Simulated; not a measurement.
# Band gap of ZnSiAs2 (I-42d) from density functionals to GW, part 2 of 2

Aim: the gap of ZnSiAs2 (I-42d) at several levels of theory on one structure, with the time that each takes.

Density functionals, hybrids and G0W0, plane waves, PAW. Known limits of the many-body steps: finite bands, screening cutoff and k mesh; no spin-orbit coupling in G0W0; d shells not analysed.

So far. Step 5 (PBE0 on the 4×4×4 mesh): Over mesh and listed points the gap is 2.420 eV, direct, at k = Γ. PBE0 against HSE06: 2.420 − 1.779 = +0.641 eV, with the same mesh, files and cutoff, and both edges at the same k points. Step 6 (G0W0@LDA, 4×4×4 mesh, 942 empty bands, screening to 180 …): Over 8 of 13 irreducible mesh points the G0W0 gap is 1.612 eV, direct, at k = Γ. The LDA gap of this run on the mesh is 0.940 eV.

In doubt: masses and optical values from hybrid runs of this build are listed as unsure (steps 7, 8), which bears on the screening that GW takes from such a start.

### Step 7. G0W0@HSE06, 4×4×4 mesh, 438 empty bands, screening to 108 eV, PAW set soft_1 files

This step: G0W0 on HSE06, plane waves, PAW; PAW set soft_1.

Input file input.yaml:

```yaml
crystal:
  lattice:
    - [-2.8034814401, 2.8034814401, 5.4693400406]
    - [2.8034814401, -2.8034814401, 5.4693400406]
    - [2.8034814401, 2.8034814401, -5.4693400406]
  atoms:
    - { symbol: Zn, position: [0.0, 0.0, 0.0] }
    - { symbol: Zn, position: [0.75, 0.25, 0.5] }
    - { symbol: Si, position: [0.5, 0.5, 0.0] }
    - { symbol: Si, position: [0.25, 0.75, 0.5] }
    - { symbol: As, position: [0.875, 0.86220828, 0.48720828] }
    - { symbol: As, position: [0.13779172, 0.625, 0.01279172] }
    - { symbol: As, position: [0.61220828, 0.125, 0.98720828] }
    - { symbol: As, position: [0.375, 0.38779172, 0.51279172] }
kpoints:
  mp_grid: { grid: [4, 4, 4] }
hamiltonian:
  xc: hse06
  pseudopotentials: { kind: paw, paw: { folder: soft_1 } }
scf:
  occupations: { method: fixed }
gw:
  n_empty_bands: 438
  ecut_chi: 108
  qp_bands: [v2, c2]
  qp_kpoints: band_edges
  screening: { model: contour_deformation }
```

The run is started by

```console
> dft run input.yaml --threads 24 --pin off --max-ram 82944MiB --backend cuda --events-out ev --progress --plain --runs-dir out --devices 1 --max-vram 78GiB
```

Numbers of over 12 decimals in the logs are rounded to 6 here.

The program printed:

```text
GPUs: using 1 of 1 available (devices: 1).
[...]
Crystal: 8 atoms, lattice volume = 171.945 Å³
Basis set: ecut = 420 eV, 3387 PW (Γ)
Bands: 56, of which v1, the nominal top of the filled ones, is band 46 counted from 1 (45 counted from 0)
Symmetry: 8 space group operations
[...]
k-points: 13 of 64 (time reversal used)
[...]
1    46      6.8867   -16.8504     1.2060   -15.4492  0.7910     6.6911     6.6915  root
     1    47      9.7220    -7.3843    -3.6869   -11.0122  0.8022     9.6629     9.6628  root
     1    48     10.2873    -9.6056    -3.8689   -13.5391  0.7889    10.3519    10.3518  root
[...]
12    45      5.9354   -16.2321     1.5680   -14.4640  0.7822     5.7348     5.7353  root
    12    46      5.9354   -16.2321     1.5680   -14.4640  0.7822     5.7348     5.7353  root
    12    47      9.1880    -7.1648    -3.5496   -10.6346  0.8053     9.1083     9.1082  root
    12    48      9.1880    -7.1648    -3.5496   -10.6346  0.8053     9.1083     9.1082  root
```

Wall time 35 s (1 × NVIDIA GB200 (shared by 2 runs) with 24 threads of Arm Neoverse V2, shared host); peak memory 2.6 GiB.

Numbers from this step:

| Property | Result |
| --- | --- |
| bands summed | 484 |
| RPA ε∞ on this mesh (eigenvalues) | 9.099, 9.099, 9.307 |
| plane waves in the screening matrix | 445 |
| G0W0 gap over the corrected points | 1.883 eV |
| k of the valence top | 0, 0, 0 |
| k of the conduction bottom | 0, 0, 0 |
| starting gap on the mesh | 1.779 eV |
| Z at the valence top | 0.7932 |
| Z at the conduction bottom | 0.8067 |
| least direct G0W0 gap over the corrected points | 1.883 eV |

Over 8 of 13 irreducible mesh points the G0W0 gap is 1.883 eV, direct, at k = Γ. The HSE06 gap of this run on the mesh is 1.779 eV. The two states that bound the G0W0 gap lie that far apart at the start, so the correction of the gap is 1.883 − 1.779 = +0.104 eV. G0W0@HSE06 against G0W0@LDA with 484 bands (a further run, in the table below): 1.883 − 1.541 = +0.342 eV, with the same mesh, files and cutoffs, and both edges at the same k points.

### Step 8. G0W0@PBE0, 4×4×4 mesh, 438 empty bands, screening to 108 eV, PAW set soft_1 files

This step: G0W0 on PBE0, plane waves, PAW; PAW set soft_1.

input.yaml: that of step 7 with these lines changed.

```diff
@@ -17,3 +17,3 @@
 hamiltonian:
-  xc: hse06
+  xc: pbe0
   pseudopotentials: { kind: paw, paw: { folder: soft_1 } }
```

The program printed:

```text
GPUs: using 1 of 1 available (devices: 1).
[...]
Crystal: 8 atoms, lattice volume = 171.945 Å³
Basis set: ecut = 420 eV, 3387 PW (Γ)
Bands: 56, of which v1, the nominal top of the filled ones, is band 46 counted from 1 (45 counted from 0)
Symmetry: 8 space group operations
[...]
k-points: 13 of 64 (time reversal used)
[...]
1    46      6.5558   -16.8832     1.1477   -15.7921  0.8049     6.6124     6.6124  root
     1    47     10.0506    -7.3632    -3.6008   -10.6686  0.8152     9.7560     9.7553  root
     1    48     10.6195    -9.5847    -3.7865   -13.2070  0.8029    10.4554    10.4551  root
[...]
12    45      5.5815   -16.2515     1.4866   -14.8221  0.7974     5.6386     5.6387  root
    12    46      5.5815   -16.2515     1.4866   -14.8221  0.7974     5.6386     5.6387  root
    12    47      9.5085    -7.1401    -3.4726   -10.2989  0.8180     9.1955     9.1947  root
    12    48      9.5085    -7.1401    -3.4726   -10.2989  0.8180     9.1955     9.1947  root
```

It took 35 s on 1 × NVIDIA GB200 (shared by 2 runs) with 24 threads; peak memory 2.5 GiB; 1.8 min of CPU time.

Numbers from this step:

```yaml
bands_summed: 484
rpa_eps_infinity_on_this_mesh_eigenvalues: 7.847, 7.847, 7.965
plane_waves_in_the_screening_matrix: 445
g0w0_gap_over_the_corrected_points: 2.044 eV
k_of_the_valence_top: 0, 0, 0
k_of_the_conduction_bottom: 0, 0, 0
starting_gap_on_the_mesh: 2.420 eV
z_at_the_valence_top: 0.8069
z_at_the_conduction_bottom: 0.8192
least_direct_g0w0_gap_over_the_corrected_points: 2.044 eV
```

Over 8 of 13 irreducible mesh points the G0W0 gap is 2.044 eV, direct, at k = Γ. The PBE0 gap of this run on the mesh is 2.420 eV. The two states that bound the G0W0 gap lie that far apart at the start, so the correction of the gap is 2.044 − 2.420 = −0.376 eV. G0W0@PBE0 against G0W0@HSE06 with 484 bands: 2.044 − 1.883 = +0.161 eV, with the same mesh, files and cutoffs, and both edges at the same k points. The program's warnings for this run: coarse exchange mesh.

### Step 9. Gap and time by level

Each gap is the least one over the points named; times are wall times on shared hosts, not benchmarks. A G0W0 time includes the run's own self-consistent start. Runs with listed points see these and the mesh alone, so an edge that moves elsewhere is missed. Rows marked * are further runs, not shown as steps, whose inputs differ from the G0W0 step on the same start in the columns given; solver thresholds can differ too.

| level | mesh | files, cutoff | bands summed, screening | points | gap (eV) | valence top | conduction bottom | least direct gap (eV) | time |
| --- | --- | --- | --- | --- | --- | --- | --- | --- | --- |
| LDA | 6×6×6 | soft_1 PAW, 420 eV | - | mesh and path | 0.941 | Γ | Γ | 0.941 | 1.6 s |
| LDA+SOC | 6×6×6 | soft_1 PAW, 420 eV | - | mesh and listed points | 0.877 | Γ | Γ | 0.877 | 2.3 s |
| HSE06 | 4×4×4 | soft_1 PAW, 420 eV | - | mesh and listed points | 1.779 | Γ | Γ | 1.779 | 8.1 s |
| PBE0 | 4×4×4 | soft_1 PAW, 420 eV | - | mesh and listed points | 2.420 | Γ | Γ | 2.420 | 8.1 s |
| G0W0@LDA* | 4×4×4 | soft_1 PAW, 420 eV | 200, 54 eV | 9 of 13 irreducible mesh points | 1.369 | Γ | Γ | 1.369 | 5.2 s |
| G0W0@LDA* | 4×4×4 | soft_1 PAW, 420 eV | 484, 108 eV | 8 of 13 irreducible mesh points | 1.541 | Γ | Γ | 1.541 | 11 s |
| G0W0@LDA | 4×4×4 | soft_1 PAW, 420 eV | 988, 180 eV | 8 of 13 irreducible mesh points | 1.612 | Γ | Γ | 1.612 | 39 s |
| G0W0@HSE06 | 4×4×4 | soft_1 PAW, 420 eV | 484, 108 eV | 8 of 13 irreducible mesh points | 1.883 | Γ | Γ | 1.883 | 35 s |
| G0W0@PBE0 | 4×4×4 | soft_1 PAW, 420 eV | 484, 108 eV | 8 of 13 irreducible mesh points | 2.044 | Γ | Γ | 2.044 | 35 s |

### Step 10. Summary of results

- LDA, over mesh and path: 0.941 eV
- LDA+SOC, over mesh and listed points: 0.877 eV
- HSE06, over mesh and listed points: 1.779 eV
- PBE0, over mesh and listed points: 2.420 eV
- G0W0@LDA (988 bands, 4×4×4), over 8 of 13 irreducible mesh points: 1.612 eV
- G0W0@HSE06, over 8 of 13 irreducible mesh points: 1.883 eV
- G0W0@PBE0, over 8 of 13 irreducible mesh points: 2.044 eV
- known limits: finite bands, screening cutoff and k mesh; no spin-orbit coupling in G0W0; d shells not analysed

**Reading.** The rows run from 0.877 eV (LDA+SOC) to 2.420 eV (PBE0). They differ in mesh, bands and screening cutoff of G0W0 and the points over which the gap was sought as well as in level, so only pairs that share these are like for like. LDA+SOC against LDA: 0.877 − 0.941 = −0.064 eV, with the same mesh, set of files (read in its fully relativistic form for the spin-orbit run) and cutoff, and both edges at the same k points. The spin-orbit run sees mesh and listed points alone, so its gap is an upper bound: the coupling can move an edge off these points, the more so as this crystal has no centre of inversion, and the change over the zone, its sign included where it is small, is not known. PBE0 against HSE06: 2.420 − 1.779 = +0.641 eV, with the same mesh, files and cutoff, and both edges at the same k points. G0W0@HSE06 against G0W0@LDA with 484 bands: 1.883 − 1.541 = +0.342 eV, with the same mesh, files and cutoffs, and both edges at the same k points. G0W0@PBE0 against G0W0@HSE06 with 484 bands: 2.044 − 1.883 = +0.161 eV, with the same mesh, files and cutoffs, and both edges at the same k points. G0W0@LDA (988 bands, 4×4×4) moves the gap of its own start on the mesh by 1.612 − 0.940 = +0.672 eV, with other states at the edges (they lie 1.070 eV apart at the start). Both edges that LDA shows over mesh and path lie at k points where levels were corrected. Levels at other points were not corrected, so a lower G0W0 gap elsewhere in the zone is not ruled out. G0W0@HSE06 moves the gap of its own start on the mesh by 1.883 − 1.779 = +0.104 eV, between the same two levels. Both edges that HSE06 shows over mesh and listed points lie at k points where levels were corrected. Levels at other points were not corrected, so a lower G0W0 gap elsewhere in the zone is not ruled out. G0W0@PBE0 moves the gap of its own start on the mesh by 2.044 − 2.420 = −0.376 eV, between the same two levels. Both edges that PBE0 shows over mesh and listed points lie at k points where levels were corrected. Levels at other points were not corrected, so a lower G0W0 gap elsewhere in the zone is not ruled out. What spin-orbit coupling does to the G0W0 levels was not computed, so no sum with the G0W0 gap is formed. For G0W0@LDA: from 200 bands and 54 eV to 988 bands and 180 eV the gap moves by 1.612 − 1.369 = +0.243 eV (rung by rung 1.369, 1.541, 1.612 eV); bands and screening cutoff rise together, so their parts are not told apart. A line in one over the bands through the two highest rungs gives 1.612 + (1.612 − 1.541) × 484 / (988 − 484) = 1.680 eV, and through the pair below 1.541 + (1.541 − 1.369) × 200 / (484 − 200) = 1.662 eV. The two agree within 0.03 eV and the same two states bound the gap in each rung, so 1.680 eV is taken as an estimate of the limit on this mesh. The other G0W0 rows are shown at one basis each (484 bands), so their distance from the limit is not known here. For G0W0@PBE0: the program's warnings for this run: coarse exchange mesh. The G0W0 runs are scalar-relativistic. One-shot GW is known to converge slowly in bands for compounds with shallow d shells. The cell holds Zn; the filling of the d shell and its place against the gap were not analysed here. No pair of G0W0 runs that differ in the mesh alone is shown (4×4×4 is a supercell whose nearest images lie 22 Å apart), so the error from the mesh is not known here. G0W0@LDA runs of this series with other atomic data on the same mesh, not shown as steps, give 1.537 eV (hard PAW, 660 eV, 492 bands, screening to 108 eV; the table's row with the same empty bands and screening cutoff has 1.541 eV); where bands and cutoffs differ too, the part of the files is not isolated.

[Paths, hosts, dates, memory and timing lines, banners, echoed tables and standing remarks are left out of the program output.]

[Logs are printed without paths, hosts, clocks, repeated set-up lines and the standing remarks that a program may print on its own settings, such as how far it seeks lower states.]

[Runs of the session that timed out or met a known fault of the program may be left out.]

[Cells called generated may have been cut or substituted from an entry of the Crystallography Open Database or the Materials Project.]

[Hosts, paths, dates, database ids (printed as entryN), source tags and the programs' standing remarks are cut or masked in the printed files.]

[Where an RPA ε∞ is given, it is that of the G0W0 mesh and is not shown converged in it. Names of k-points follow the symmetry that the program found, which can be lower than the space group named. Band edges on a path are those of the sampled points; other points can move an edge, and change direct to indirect where valleys lie close.]

[Hybrid gaps are those of their k-mesh and are not shown converged in it.]
